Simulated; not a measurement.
# Charge state +2 of Al_N in AlN (F-43m), part 2 of 2

How does the lattice of AlN (F-43m) respond to Al_N at charge +2, and which states lie at the filling edge? The model is a cell of 54 host atoms with 1 N taken out and 1 Al put in.

Plane-wave PAW DFT, r2SCAN; relaxation and single points of a defect supercell at fixed charge in a uniform background.

So far: The starting structure; Geometry, r2SCAN.

### Step 3. Single point

Level of this step: plane-wave PAW DFT, r2SCAN; single point of a charged defect supercell on the structure relaxed with r2SCAN.

The relaxed structure is kept and the sampling changed to a 2×2×2 shifted mesh. This run also reports how far each state near the gap is spread.

The sampling is now a 2×2×2 shifted mesh.

qp2.point/input.yaml reads:

```yaml
crystal:
  checkpoint: "../qp2.relax.run"
  host: checkpoint
total_charge: 2
basis:
  ecutwfc: 500
  xc_grid: 2
hamiltonian:
  xc: r2scan
kpoints:
  mp_grid: { grid: [2, 2, 2], shift: [0.5, 0.5, 0.5] }
scf:
  occupations: { method: fermi_dirac, width: 0.01 }
  max_iter: 80
output:
  forces: true
  eigenvalues: true
  charged_corrections:
    epsilon: 4.64
    static_epsilon: 8.52
    defect_position: [0.416667, 0.416667, 0.416667]
  eigenstates: { localisation: true }
  populations: true
checkpoint:
  read: "../qp2.relax.run"
  write: "../qp2.point.run"
  compress: false
  write_wavefunctions: false
  write_every: 100000
```

Run with:

```sh
$ dft run input.yaml --threads 4 --pin off --max-ram 7536MiB --backend cpu --events-out ev --progress --plain --runs-dir out
```

Numbers of over 12 decimals in the logs are rounded to 6 here.

Log:

```text
[...]
crystal.checkpoint: the structure is that of <dir>, a `relax` run, at its step 24: its result, under r2scan at a charge of 2 e; 54 atoms read, 0 with a starting moment; crystal.structure_sha256 for this input is
[...]
Crystal: 54 atoms, lattice volume = 563.217 Å³
Basis set: ecut = 500 eV, 14331 PW (Γ), exchange–correlation on 144×144×144 points (8 copies of the dense FFT grid, shifted against one another)
Bands: 160, of which v1, the nominal top of the filled ones, is band 106 counted from 1 (105 counted from 0)
Symmetry: 1 space group operations
[...]
k-points: 4 of 8 (time reversal used)
[...]
SCF iter   8: F=-25230.934731 eV  HF=-25230.934731 eV  |F-HF|=3.95e-9  |Δ(HF+E_count)|=   2.56e-9  Δρ=1.50e-6  dr2=1.27e-8  dr2_τ=1.73e-9  ethr=4.72e-11  ⟨swp⟩=10.0  Hψ=2736  notcnv=0
SCF 1 converged in 8 iterations: F = -25230.934731 eV  dr2 = 1.27e-8
[...]
SCF converged after 8 iterations
Free energy (F): -25230.934731 eV
[...]
Internal energy: -25230.934731 eV  (E = F + TS)
E sigma→0 (E₀):  -25230.934731 eV
Entropy (-TS):   -0.000000 eV (-0.000 meV/atom)
Fermi energy:    10.250727 eV
[...]
--- Forces (eV/Å), atoms counted from 1 ---
  atom   1  Al     0.04234059     0.04131043     0.04075465
  atom   2  N     -0.01695105    -0.01850392    -0.06337760
  [... 13 atoms left out ...]
  atom  16  N     -0.06583688    -0.03798244     0.01191495
  [... 7 atoms left out ...]
  atom  24  N     -0.05201338     0.08004512    -0.06615461
  [... 2 atoms left out ...]
  atom  27  Al    -0.07492437    -0.07088569     0.08185618
  atom  28  Al    -0.07549490    -0.07476291     0.21463100
  atom  29  Al    -0.02204061    -0.02277085     0.08526753
  [... 2 atoms left out ...]
  atom  32  N      0.06669232    -0.10537535    -0.08105104
  atom  33  Al    -0.04056041    -0.00053808    -0.18612629
  [... 6 atoms left out ...]
  atom  40  N     -0.03663280    -0.06838639     0.01275887
  [... 3 atoms left out ...]
  atom  44  N     -0.10837586     0.06877476    -0.07939700
  atom  45  Al    -0.00412991    -0.04231078    -0.18603122
  [... 9 atoms left out ...]
  max |Σ_I F_I| component: 1.68e-2 eV/Å
--- Charged-cell corrections in eV (Makov–Payne, q = +2.000 e, ε = 4.640 of the electrons, 8.520 with the ions) ---
[...]
E_corr1          = +2.170758  (monopole, q²α_M/2εL)
  F Makov-Payne    = n/a  (the rows are of the electrons' constant alone; dft place-levels tells what screens the charge)
[...]
--- Band table (eV) ---
[...]
[... further k-points left out ...]
--- Löwdin populations: 54 sites ---
  site symbol       q [e]
     0     Al      1.8449
     1      N      6.0410
  [... 13 atoms left out ...]
    15      N      6.0341
  [... 7 atoms left out ...]
    23      N      6.0155
  [... 2 atoms left out ...]
    26     Al      2.0607
    27     Al      2.4291
    28     Al      2.1365
  [... 2 atoms left out ...]
    31      N      5.9696
    32     Al      2.0623
  [... 6 atoms left out ...]
    39      N      6.0341
  [... 3 atoms left out ...]
    43      N      5.9697
    44     Al      2.0607
  [... 9 atoms left out ...]
  spilling = 0.008844 (of n_electrons = 212.000000)
```

Wall time 44 s (4 threads of Arm Neoverse V1, shared host); peak memory 2.5 GiB; 2.7 min of CPU time.

The column dr2 measures how far the density is from self-consistency, as an energy; F and HF (Harris–Foulkes) agree once it is small.

Under r2SCAN at a 2×2×2 shifted mesh the largest force component on this structure is 0.21 eV/Å, so it isn't at rest in these settings.

States next to the filling edge at the first k-point, on the run's own zero (eigenstates.tsv). The participation number counts the atoms that a state is spread over, of 54; bands count from 0.

```
spin  band  energy (eV)  occupation  participation  largest share on  share
both   100        6.458        2.00           25.0                N6   0.10
both   101        6.497        2.00           22.3               N24   0.10
both   102        6.619        2.00           27.1              Al28   0.08
both   103        6.729        2.00           24.9                N4   0.09
both   104        6.736        2.00           18.5               N42   0.11
both   105       10.035        2.00           12.4              Al27   0.15
both   106       10.994        0.00           13.3              Al45   0.14
both   107       11.098        0.00           13.7              Al29   0.15
both   108       11.612        0.00           35.0              Al29   0.07
both   109       11.720        0.00           37.0              Al27   0.08
both   110       11.957        0.00           41.1              Al27   0.06
```

Under r2SCAN at the first k-point of a 2×2×2 shifted mesh, the highest filled state is spread over 12 of 54 atoms, and the lowest empty one, 0.96 eV above it, is spread over 13 of 54 atoms.

Löwdin populations of the atoms near the centre, and their excess over far atoms of the same element, which can also hold differences between inequivalent host sites (the log counts sites from 0):

```csv
atom,distance from the centre (Å),electrons,excess
Al28,1.77,2.429,0.585
Al45,1.92,2.061,0.216
Al33,1.92,2.062,0.218
Al29,1.98,2.137,0.292
Al27,2.15,2.061,0.216
N44,2.96,5.970,-0.079
N32,2.97,5.970,-0.079
N40,3.09,6.034,-0.014
```

From the caveats of place-levels on the r2SCAN run of this state at a 2×2×2 shifted mesh, each cut to its opening words:

- charge +2: it parts from the run at its places by a charge that spreads by about 1.9 Å along one vector (1.3 Å or more is wide), by its potential at epsilon 4.64, taken [...]
- charge +2: its alignment with the host at atomic sites is doubtful: the mean over the far sites moves by -0.1345 eV from their farther parts to their nearer, more than [...]
- charge +2: its sublattices stand up to 0.0051 Å off the host's, which by the two runs' forces adds about -0.01 eV to its energy against the host's, and moves the band [...]

### Step 4. Results

```json
{"charge": "+2", "total moment": "none, the run has no spin polarisation", "energy over the lowest state of this charge, uncorrected": "0.34 eV", "energy gained in the first finished relaxation of this state as set up": "13.91 eV, from the randomly displaced start", "largest displacement from the ideal sites": "1.77 Å", "neighbours of Al28": "N 1.87, N 1.87, N 1.87, Al 2.27, Al 2.40, Al 2.40, Al 2.42, Al 2.42 Å", "correction by place-levels, image charge and alignment (r2SCAN)": "1.23 eV", "move of Al28 off its site": "1.77 Å", "highest filled state at the first k-point": "spread over 12 of 54 atoms", "lowest empty state at the first k-point": "0.96 eV above it, spread over 13 of 54 atoms"}
```

In words: At charge +2 the cell relaxes by 13.91 eV from its start (a figure that depends in part on that start) in its first finished relaxation; after the last one (r2SCAN) atoms stand up to 1.77 Å from the ideal sites; at the first k-point the highest filled state is spread over 12 of 54 atoms and the lowest empty one lies 0.96 eV above it. place-levels (r2SCAN) holds charge +2 at 2 μB (lowest) and 0 μB (0.34 eV over the lowest), and puts (+2/+1) at 3.43 eV (no change of the lowest state) above the valence top, with a gap of 3.93 eV. Another run of this charge, with another spin or start, lies 0.34 eV lower under r2SCAN at a 2×2×2 shifted mesh, so this is not the ground state. The energy fell by 13.911 eV from the randomly displaced start; against the sites as typed, Al28 ends farthest off, by 1.77 Å, once the mean shift is taken out. Al28 ends 1.77 Å from where it was put, so the defect's name tells the start alone. What this leaves open: r2SCAN makes the gap too small and tends to spread out bound carriers; force components of up to 0.21 eV/Å remain in a run at the final settings.

[Logs are printed without paths, hosts, clocks, repeated set-up lines and the standing remarks that a program may print on its own settings, such as how far it seeks lower states.]

[Hosts, paths, dates, database ids (printed as entryN), source tags and the programs' standing remarks are cut or masked in the printed files.]

[A defect's name tells the site on which it was built; relaxed atoms can leave that site.]

[For some hosts the program warned that the k-mesh of the response run may be too coarse for force constants and the static dielectric constant; such warnings are not shown here.]
